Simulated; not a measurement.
# TaN (P-6m2) under uniaxial strain along c

Aim: how do the optical modes of TaN (P-6m2) shift and split under this strain?

Calculated with an electronic-structure code; DFT LDA, scalar-relativistic, plane waves, PAW; PAW set soft_1.

## 1. Set-up

Symmetry: P-6m2, No. 187, hexagonal system. Conventional cell: a = 2.938 Å, b = 2.938 Å, c = 2.883 Å, α = 90.00°, β = 90.00°, γ = 120.00°. Nearest to N lie 6 Ta at 2.23 Å. Nearest to Ta lie 6 N at 2.23 Å. Farther neighbours and most contacts between anions are not listed.

## 2. A rough relaxation first

A rough relaxation comes first, because large forces or stress need no tight tolerances yet.

The input, input.yaml:

```yaml
crystal:
  lattice:
    - [2.938, 0.0, 0.0]
    - [-1.469, 2.5443826363, 0.0]
    - [0.0, 0.0, 2.883]
  atoms:
    - { symbol: "N", position: [0.66666667, 0.33333333, 0.0] }
    - { symbol: Ta, position: [0.0, 0.0, 0.5] }
kpoints:
  mp_grid: { grid: [9, 9, 8] }
hamiltonian:
  xc: lda
  pseudopotentials: { kind: paw, paw: { folder: soft_1 }, xc_functional: pbe }
scf:
  occupations: { method: gaussian, width: 0.1 }
output:
  forces: true
  stress: true
  eigenvalues: true
relax:
  adjacent_minimum: "off"
  f_tol: 0.05
  max_steps: 80
  cell: { stress_tol: 0.5 }
```

Command:

```sh
> dft run input.yaml --threads 4 --pin off --max-ram 10240MiB --backend cpu --events-out ev --progress --plain --runs-dir out
```

Numbers of over 12 decimals in the logs are rounded to 6 here.

Log:

```text
The last accepted step is kept in <dir> (removed where the run ends without a failure and the disk answers)
Engine: dft, aarch64-unknown-linux-gnu
Pseudopotentials: kind: paw
Pseudopotential: N, paw, valence charge 5, recommended cutoff 420 eV (normal), soft_1/N.paw
Pseudopotential: Ta, paw, valence charge 13, recommended cutoff 420 eV (normal), soft_1/Ta.paw
Functional definition: SPW92
[...]
--- Relaxed structure (4 steps of the walk, 4 accepted, 1 SCFs on fresh bases) ---
  F+E_penalty+E_count = -10060.03402565 eV   max|allowed force component| = 7.401e-17 eV/Å   (the final SCF, on the basis selected at the relaxed cell)
  cell:  # Å, volume = 20.8703 Å³
    - [2.906418, 0.0, 0.0]
    - [-1.453209, 2.517031, 0.0]
    - [0.0, 0.0, 2.852872]
  atoms:
    - { symbol: N, position: [0.666667, 0.333333, 0.0] }
    - { symbol: Ta, position: [1.8503717008154215e-17, -1.8503717008154243e-17, 0.5] }
[key lines of the parts left out:]
SCF converged after 8 iterations
Free energy (F): -10060.034026 eV
Fermi energy:    20.538947 eV
P = ⅓ Tr σ = -0.1679 GPa (-1.679 kbar)
```

Elapsed: 2.5 s, on 4 threads of Arm Neoverse V2, shared host; peak memory 0.3 GiB; 8.3 s of CPU time.

Step by step:

```csv
step,energy less that of the first step (eV),largest force component (eV/Å),pressure (GPa),volume (Å³)
1,0.0000,0.0000,-11.60,21.55
2,-0.0131,0.0000,8.07,20.43
3,-0.0265,0.0000,0.03,20.87
4,-0.0270,0.0000,-0.07,20.87
5*,-0.0257,0.0000,-0.17,20.87
```

Relaxation steps marked * repeat the geometry before them on a plane-wave basis chosen anew for their cell, so energy and pressure can jump there.

Forces are held to the 12 operations that the run works with; a distortion that breaks them can't arise in this run.

```csv
"conventional cell, symmetrised",before,after,change
a (Å),2.938,2.906,-1.1 %
b (Å),2.938,2.906,-1.1 %
c (Å),2.883,2.853,-1.0 %
volume (Å³/atom),10.78,10.44,-3.2 %
```

Final coordinates:

```xyz
2
Lattice="2.9064 0.0000 0.0000 -1.4532 2.5170 0.0000 0.0000 0.0000 2.8529" Properties=species:S:1:pos:R:3 pbc="T T T"
N     1.4532    0.8390    0.0000
Ta    0.0000    0.0000    1.4264
```

This step gave:

- pressure: -0.1679 GPa
- volume per atom: 10.44 Å³
- gap on the k-mesh: 0 eV

In this step the volume went from 10.78 to 10.44 Å³/atom.

## 3. Bringing the structure to rest

The cell and atoms are relaxed, since residual forces and stress would shift the frequencies.

input.yaml, the sections that differ from step 2:

```yaml
crystal:
  lattice:
    - [2.906417592, 0.0, 0.0]
    - [-1.453208796, 2.5170314687, 0.0]
    - [0.0, 0.0, 2.8528722576]
  atoms:
    - { symbol: "N", position: [0.6666666667, 0.3333333333, 0.0] }
    - { symbol: Ta, position: [0.0, 0.0, 0.5] }
kpoints:
  mp_grid: { grid: [18, 18, 14] }
relax:
  adjacent_minimum: "off"
  f_tol: 0.005
  max_steps: 80
  cell: { stress_tol: 0.05 }
# hamiltonian, scf, output: as in step 2
```

Log:

```text
[...]
Crystal: 2 atoms, lattice volume = 20.870 Å³
Basis set: ecut = 420 eV, 405 PW (Γ)
Bands: 13, of which v1, the nominal top of the filled ones, is band 9 counted from 1 (8 counted from 0)
Symmetry: 12 space group operations
[...]
k-points: 296 of 4536 (time reversal used)
[...]
k-point 295: bands = [... 5 lower, 11.9751, 13.8365, 16.6117, 20.1767, 25.2352, 25.7555, 27.4748, 28.3018]
--- Relaxed structure (3 steps of the walk, 2 accepted, 1 SCFs on fresh bases) ---
[...]
cell:  # Å, volume = 20.8622 Å³
    - [2.906555, 0.0, 0.0]
    - [-1.453278, 2.517151, 0]
    - [0.0, 0, 2.851499]
  atoms:
    - { symbol: N, position: [0.666667, 0.333333, 0] }
    - { symbol: Ta, position: [-3.7007434155248937e-17, 0, 0.5] }
[key lines of the parts left out:]
SCF converged after 7 iterations
Free energy (F): -10060.033344 eV
Fermi energy:    20.445684 eV
P = ⅓ Tr σ = 0.0002 GPa (0.002 kbar)
```

Elapsed: 7.4 s, on 4 threads; peak memory 0.41 GiB.

Little changed from the start: no atom moved by 0.005 Å and no cell edge by 0.1 %.

This step gave:

- pressure: 1.79e-4 GPa
- volume per atom: 10.43 Å³

In this step the volume went from 10.44 to 10.43 Å³/atom.

## 4. Tight relaxation

Phonons need small forces and stress, so the relaxation is finished with tight tolerances on 18×18×16 k points.

input.yaml, the sections that differ from step 3:

```yaml
crystal:
  lattice:
    - [2.9065554379, 0.0, 0.0]
    - [-1.4532777189, 2.5171508467, 0.0]
    - [0.0, 0.0, 2.8514994028]
  atoms:
    - { symbol: "N", position: [0.6666666667, 0.3333333333, 0.0] }
    - { symbol: Ta, position: [0.0, 0.0, 0.5] }
kpoints:
  mp_grid: { grid: [18, 18, 16] }
scf:
  occupations: { method: methfessel_paxton, width: 0.2 }
relax:
  adjacent_minimum: "off"
  f_tol: 0.001
  max_steps: 60
  cell: { stress_tol: 0.01 }
# hamiltonian, output: as in step 3
```

Log:

```text
[...]
Crystal: 2 atoms, lattice volume = 20.862 Å³
Basis set: ecut = 420 eV, 405 PW (Γ)
Bands: 13, of which v1, the nominal top of the filled ones, is band 9 counted from 1 (8 counted from 0)
Symmetry: 12 space group operations
[...]
k-points: 333 of 5184 (time reversal used)
[...]
k-point 332: bands = [... 5 lower, 11.9749, 13.8358, 16.6109, 20.1754, 25.2341, 25.7540, 27.4727, 28.3003]
--- Relaxed structure (3 steps of the walk, 2 accepted, 1 SCFs on fresh bases) ---
[...]
cell:  # Å, volume = 20.8630 Å³
    - [2.906508, -2.886695392243731e-11, 0]
    - [-1.453254, 2.517110, 0]
    - [0, 0, 2.851695]
  atoms:
    - { symbol: N, position: [0.666667, 0.333333, 0] }
    - { symbol: Ta, position: [-3.700743415524895e-17, 0, 0.500000] }
[key lines of the parts left out:]
SCF converged after 3 iterations
Free energy (F): -10060.033086 eV
Fermi energy:    20.407835 eV
P = ⅓ Tr σ = -0.0008 GPa (-0.008 kbar)
```

It took 7.8 s on 4 threads; peak memory 0.42 GiB.

Little changed from the start: no atom moved by 0.005 Å and no cell edge by 0.1 %.

Numbers from this step:

```
pressure : -7.71e-4 GPa
```

The forces vanish by symmetry and the pressure is -0.001 GPa, within the tolerances set. The cell now holds 10.43 Å³/atom.

## 5. Zone-centre response at rest

Phonons follow from the second derivative of the energy, found here by linear response.

The modes at rest are the reference of the series.

input.yaml, the sections that differ from step 4:

```yaml
crystal:
  lattice:
    - [2.906508423, 0.0, 0.0]
    - [-1.4532542115, 2.5171101307, 0.0]
    - [0.0, 0.0, 2.8516946941]
  atoms:
    - { symbol: "N", position: [0.6666666667, 0.3333333333, 0.0] }
    - { symbol: Ta, position: [0.0, 0.0, 0.5] }
output:
  eigenvalues: true
phonons:
  method: dfpt
# kpoints, hamiltonian, scf: as in step 4
# relax: removed
```

Log:

```text
zone centre: on kpoints.mp_grid the ground state, and the responses unless they are solved on pairs of k-points, stand on 819 of the mesh's 5184 k-points, reduced under 4 symmetry operations, with k and −k counted as one. Each operation leaves every solved displacement unchanged or reverses it
[...]
Crystal: 2 atoms, lattice volume = 20.863 Å³
Basis set: ecut = 420 eV, 405 PW (Γ), exchange–correlation on 40×40×40 points (8 copies of the dense FFT grid, shifted against one another)
Bands: 13, of which v1, the nominal top of the filled ones, is band 9 counted from 1 (8 counted from 0)
Symmetry: 12 space group operations
k-points: 819 of 5184 (irreducible under 4 space group operations, time reversal used)
[...]
SCF iter   1: F=—  HF=-10060.080589 eV  |F-HF|=—  |Δ(HF+E_count)|=         —  Δρ=4.86e-2  dr2=2.92e-1  ethr=3.10e-3  ⟨swp⟩=5.0  Hψ=52934  notcnv=0
[...]
SCF iter   8: F=-10060.033087 eV  HF=-10060.033087 eV  |F-HF|=3.64e-12  |Δ(HF+E_count)|=  1.46e-11  S|Δr|=    0.00e0  Δρ=5.93e-8  dr2=2.35e-13  ethr=1.00e-12  ⟨swp⟩=6.0  Hψ=45388  notcnv=0
SCF 1 converged in 8 iterations: F = -10060.033087 eV  dr2 = 2.35e-13
[...]
DFPT response loops at Γ: preconditioner auto → Kerker (q_TF=auto, 2.662 Å⁻¹) (partly filled bands, converged f_vac=0.000); β = 1.00, the filter's whole step (`scf.mixing.beta` (0.50) is not read by the response loops under this deck's `scf.mixing.preconditioner`; to damp them name `kerker` or `kerker_dos`, under which they read `scf.mixing.beta`, and type it under 1.00, their step now; both keys bind the ground state too); Broyden in place of MSR1
SCF converged after 8 iterations
[...]
Free energy (F): -10060.033087 eV
[...]
Internal energy: -10060.033856 eV  (E = F + TS)
E sigma→0 (E₀):  -10060.033279 eV
Entropy (-TS):   0.000769 eV (0.385 meV/atom)
Fermi energy:    20.407835 eV
[...]
--- Band table (eV; the first three rows and the last of 819) ---
  k-point 0: bands = [... 5 lower, 15.7822, 15.7822, 16.1360, 17.5408, 23.0267, 24.1959, 24.1959, 24.6107]
  k-point 1: bands = [... 5 lower, 15.8157, 15.8157, 15.8389, 17.7907, 23.1655, 23.5491, 23.5491, 25.1068]
  k-point 2: bands = [... 5 lower, 15.1650, 15.9118, 15.9118, 18.3692, 22.7076, 22.7076, 23.5429, 25.4900]
  k-point 818: bands = [... 5 lower, 12.6717, 13.5274, 16.3118, 19.4689, 24.7932, 25.7210, 26.7854, 27.8471]
--- Phonons (Γ-DFPT): 4 representative perturbations + reference, on 819 of 5184 k-points (Σ response iterations 12) ---
  k mesh reduced under 4 symmetry operations, with k and −k counted as one. Each operation leaves every solved displacement unchanged or reverses it
  ASR residual: 2.315e-5 → 0.000e0 eV/Å²; symmetrization residual: 3.332e-6 eV/Å²
  ASR residual per site (eV/Å²): 2.31e-5 2.21e-5
  Γ frequencies (cm⁻¹): 0.00 0.00 0.00 543.74 543.74 567.89
  non-analytic LO–TO correction: not included (Born effective charges unavailable; polar crystals: no LO–TO splitting at Γ)
```

Run time: 20 s. Hardware: 4 threads; peak memory 0.88 GiB.

The column dr2 measures how far the density is from self-consistency, as an energy; F and HF (Harris–Foulkes) agree once it is small.

This step gave:

| Property | Result |
| --- | --- |
| sum-rule residual before enforcement | 2.31e-5 eV/Å² |
| point group | -6m2 |
| highest optical mode at the zone centre (no LO-TO term) | 567.9 cm⁻¹ |
| lowest optical zone-centre mode | 543.7 cm⁻¹ |

Patterns of degenerate modes are one choice out of their space. The modes at Γ (shares of kinetic energy by element, %):

```csv
mode,frequency (cm⁻¹),symmetry,N %,Ta %
1,0.0,acoustic,7,93
2,0.0,acoustic,7,93
3,0.0,acoustic,7,93
4,543.7,E',93,7
5,543.7,E',93,7
6,567.9,A2'',93,7
```

Displacements in mode 5 (543.7 cm⁻¹), the largest set to 1:
```
N1   1.00  0.00  0.00
Ta2 -0.08  0.00  0.00
```

Displacements in mode 6 (567.9 cm⁻¹), the largest set to 1:
```
N1   0.00  0.00  1.00
Ta2  0.00  0.00 -0.08
```

Before it was imposed, the acoustic sum rule was missed by 2.3e-5 eV/Å². Small misses are needed for a sound result but don't prove that mesh and cutoff are converged. The lowest optical mode is real, 544 cm⁻¹.

## 6. Relaxation of a member: uniaxial strain of +4 % along c

The cell takes a uniaxial strain of +4 % along c. The strained length and the angles are held, while the rest of the cell and the atoms relax.

input.yaml, the sections that differ from step 5:

```yaml
crystal:
  lattice:
    - [2.8912953022, 0.0, 0.0]
    - [-1.4456476511, 2.5039351815, 0.0]
    - [0.0, 0.0, 2.9657624818]
  atoms:
    - { symbol: "N", position: [0.6666666689, 0.3333333311, 0.0] }
    - { symbol: Ta, position: [-2.2e-09, 2.2e-09, 0.5] }
output:
  forces: true
  stress: true
  eigenvalues: true
relax:
  adjacent_minimum: "off"
  f_tol: 0.001
  max_steps: 60
  cell: { stress_tol: 0.01, fix: [c, angles] }
# kpoints, hamiltonian, scf: as in step 5
# phonons: removed
```

Log:

```text
[...]
k-point 818: bands = [... 5 lower, 12.5886, 13.6692, 14.5065, 19.4230, 24.0892, 25.5714, 25.5728, 27.0411]
--- Relaxed structure (4 steps of the walk, 3 accepted, 2 SCFs on fresh bases) ---
[...]
cell:  # Å, volume = 21.4027 Å³
    - [2.886696, 0, 0.0]
    - [-1.443348, 2.499952, 0.0]
    - [0.0, 0.0, 2.9657624818]
  atoms:
    - { symbol: N, position: [0.666667, 0.333333, 0.0] }
    - { symbol: Ta, position: [7.008875762617415e-10, -7.008876014347569e-10, 0.5] }
[key lines of the parts left out:]
SCF converged after 4 iterations
Free energy (F): -10059.952511 eV
Fermi energy:    19.833738 eV
P = ⅓ Tr σ = -10.0892 GPa (-100.892 kbar)
```

The job ended after 28 s (4 threads; peak memory 0.6 GiB; 1.8 min of CPU time).

Relaxation path:

```
step  energy less that of the first step (eV)  largest force component (eV/Å)  pressure (GPa)  volume (Å³)
   1                                   0.0000                          0.0000          -11.14        21.47
   2                                  -0.0002                          0.0000           -8.92        21.33
   3                                  -0.0004                          0.0000          -10.09        21.40
  4*                                  -0.0003                          0.0000          -10.11        21.40
   5                                  -0.0003                          0.0000          -10.09        21.40
  6*                                  -0.0003                          0.0000          -10.09        21.40
```

Relaxation steps marked * repeat the geometry before them on a plane-wave basis chosen anew for their cell, so energy and pressure can jump there. Relaxation step 2 was tried and not accepted.

```csv
"conventional cell, symmetrised",before,after,change
a (Å),2.891,2.887,-0.2 %
b (Å),2.891,2.887,-0.2 %
c (Å),2.966,2.966,-0.0 %
volume (Å³/atom),10.74,10.70,-0.3 %
```

Final coordinates:

```cif
data_structure
_symmetry_space_group_name_H-M 'P 1'
_symmetry_Int_Tables_number 1
_cell_length_a 2.8867
_cell_length_b 2.8867
_cell_length_c 2.9658
_cell_angle_alpha 90.000
_cell_angle_beta 90.000
_cell_angle_gamma 120.000
_cell_volume 21.40
loop_
_atom_site_label
_atom_site_type_symbol
_atom_site_fract_x
_atom_site_fract_y
_atom_site_fract_z
_atom_site_occupancy
N1 N 0.66667 0.33333 0.00000 1
Ta2 Ta 0.00000 0.00000 0.50000 1
```

Numbers from this step:

```
pressure        : -10.09 GPa
volume per atom : 10.70 Å³
```

The largest force component left is 1.6e-4 meV/Å.

## 7. Modes of this member: uniaxial strain of +4 % along c

The zone-centre modes follow for uniaxial strain of +4 % along c.

input.yaml, the sections that differ from step 6:

```yaml
crystal:
  lattice:
    - [2.886696074, 0.0, 0.0]
    - [-1.443348037, 2.4999521331, 0.0]
    - [0.0, 0.0, 2.9657624818]
  atoms:
    - { symbol: "N", position: [0.666666666, 0.333333334, 0.0] }
    - { symbol: Ta, position: [7.0e-10, -7.0e-10, 0.5] }
output:
  eigenvalues: true
phonons:
  method: dfpt
# kpoints, hamiltonian, scf: as in step 6
# relax: removed
```

Log:

```text
[...]
Crystal: 2 atoms, lattice volume = 21.403 Å³
Basis set: ecut = 420 eV, 405 PW (Γ), exchange–correlation on 40×40×40 points (8 copies of the dense FFT grid, shifted against one another)
Bands: 13, of which v1, the nominal top of the filled ones, is band 9 counted from 1 (8 counted from 0)
Symmetry: 12 space group operations
k-points: 819 of 5184 (irreducible under 4 space group operations, time reversal used)
[...]
SCF iter   1: F=—  HF=-10060.015823 eV  |F-HF|=—  |Δ(HF+E_count)|=         —  Δρ=4.83e-2  dr2=3.07e-1  ethr=3.10e-3  ⟨swp⟩=5.0  Hψ=53337  notcnv=0
[...]
SCF iter   8: F=-10059.952512 eV  HF=-10059.952512 eV  |F-HF|=1.82e-12  |Δ(HF+E_count)|=  2.18e-11  S|Δr|=    0.00e0  Δρ=7.67e-8  dr2=4.98e-13  ethr=1.00e-12  ⟨swp⟩=6.1  Hψ=46648  notcnv=0
SCF 1 converged in 8 iterations: F = -10059.952512 eV  dr2 = 4.98e-13
[...]
SCF converged after 8 iterations
[...]
Free energy (F): -10059.952512 eV
[...]
Internal energy: -10059.952719 eV  (E = F + TS)
E sigma→0 (E₀):  -10059.952564 eV
Entropy (-TS):   0.000208 eV (0.104 meV/atom)
Fermi energy:    19.833738 eV
[...]
--- Band table (eV; the first three rows and the last of 819) ---
  k-point 0: bands = [... 5 lower, 15.5120, 15.6855, 15.6855, 16.7247, 22.6460, 23.2275, 23.2275, 23.8007]
  k-point 1: bands = [... 5 lower, 15.1574, 15.7160, 15.7160, 17.0312, 22.7309, 22.7309, 22.7774, 24.1746]
  k-point 2: bands = [... 5 lower, 14.4454, 15.8040, 15.8040, 17.6337, 22.0058, 22.0058, 23.1408, 24.5294]
  k-point 818: bands = [... 5 lower, 12.4587, 13.1749, 15.7790, 18.7361, 24.1830, 24.5315, 26.0072, 26.9550]
[...]
ASR residual: 4.526e-5 → 0.000e0 eV/Å²; symmetrization residual: 2.154e-6 eV/Å²
  ASR residual per site (eV/Å²): 4.53e-5 2.13e-5
  Γ frequencies (cm⁻¹): 0.00 0.00 0.00 496.43 506.82 506.82
[...]
```

Wall time 20 s (4 threads); peak memory 0.9 GiB; 72 s of CPU time.

Numbers from this step:

```yaml
sum_rule_residual_before_enforcement: 4.53e-5 eV/Å²
highest_optical_mode_at_the_zone_centre_no_lo_to_term: 506.8 cm⁻¹
lowest_optical_zone_centre_mode: 496.4 cm⁻¹
```

Patterns of degenerate modes are one choice out of their space. Modes at Γ, with each element's share of the kinetic energy:

| mode | frequency (cm⁻¹) | symmetry | N % | Ta % |
| --- | --- | --- | --- | --- |
| 1 | 0.0 | acoustic | 7 | 93 |
| 2 | 0.0 | acoustic | 7 | 93 |
| 3 | 0.0 | acoustic | 7 | 93 |
| 4 | 496.4 | A2'' | 93 | 7 |
| 5 | 506.8 | E' | 93 | 7 |
| 6 | 506.8 | E' | 93 | 7 |

The lowest optical mode is real, 496 cm⁻¹, and the highest lies at 506.8 cm⁻¹.

For the highest optical mode at the zone centre (no LO-TO term), step 5 gave 568 cm⁻¹; this run, with strain 4 %, gives 507 cm⁻¹ (-11 %).

## 8. A member of the series: uniaxial strain of -4 % along c

The cell takes a uniaxial strain of -4 % along c. The strained length and the angles are held, while the rest of the cell and the atoms relax.

input.yaml, the sections that differ from step 7:

```yaml
crystal:
  lattice:
    - [2.9235925841, 0.0, 0.0]
    - [-1.4617962921, 2.5319054481, 0.0]
    - [0.0, 0.0, 2.7376269065]
  atoms:
    - { symbol: "N", position: [0.6666666656, 0.3333333344, 0.0] }
    - { symbol: Ta, position: [1.1e-09, -1.1e-09, 0.5] }
output:
  forces: true
  stress: true
  eigenvalues: true
relax:
  adjacent_minimum: "off"
  f_tol: 0.001
  max_steps: 60
  cell: { stress_tol: 0.01, fix: [c, angles] }
# kpoints, hamiltonian, scf: as in step 7
# phonons: removed
```

Log:

```text
[...]
Crystal: 2 atoms, lattice volume = 20.265 Å³
Basis set: ecut = 420 eV, 405 PW (Γ)
Bands: 13, of which v1, the nominal top of the filled ones, is band 9 counted from 1 (8 counted from 0)
Symmetry: 4 space group operations
k-points: 819 of 5184 (time reversal used)
[...]
--- Relaxed structure (5 steps of the walk, 5 accepted, 2 SCFs on fresh bases) ---
[...]
cell:  # Å, volume = 20.3491 Å³
    - [2.929682, 2.8927530217615958e-11, 0.0]
    - [-1.464841, 2.537179, 0.0]
    - [0.0, 0.0, 2.7376269065]
  atoms:
    - { symbol: N, position: [0.666667, 0.333333, 0.0] }
    - { symbol: Ta, position: [-1.8509672828861119e-9, 1.8509672425440291e-9, 0.500000] }
[key lines of the parts left out:]
SCF converged after 4 iterations
Free energy (F): -10059.939640 eV
Fermi energy:    21.042935 eV
P = ⅓ Tr σ = 12.2275 GPa (122.275 kbar)
```

It took 30 s on 4 threads; peak memory 0.58 GiB.

(Continued in part 2 of 2.)

[Logs are printed without paths, hosts, clocks, repeated set-up lines and the standing remarks that a program may print on its own settings, such as how far it seeks lower states.]

[Hosts, paths, dates, database ids (printed as entryN), source tags and the programs' standing remarks are cut or masked in the printed files.]
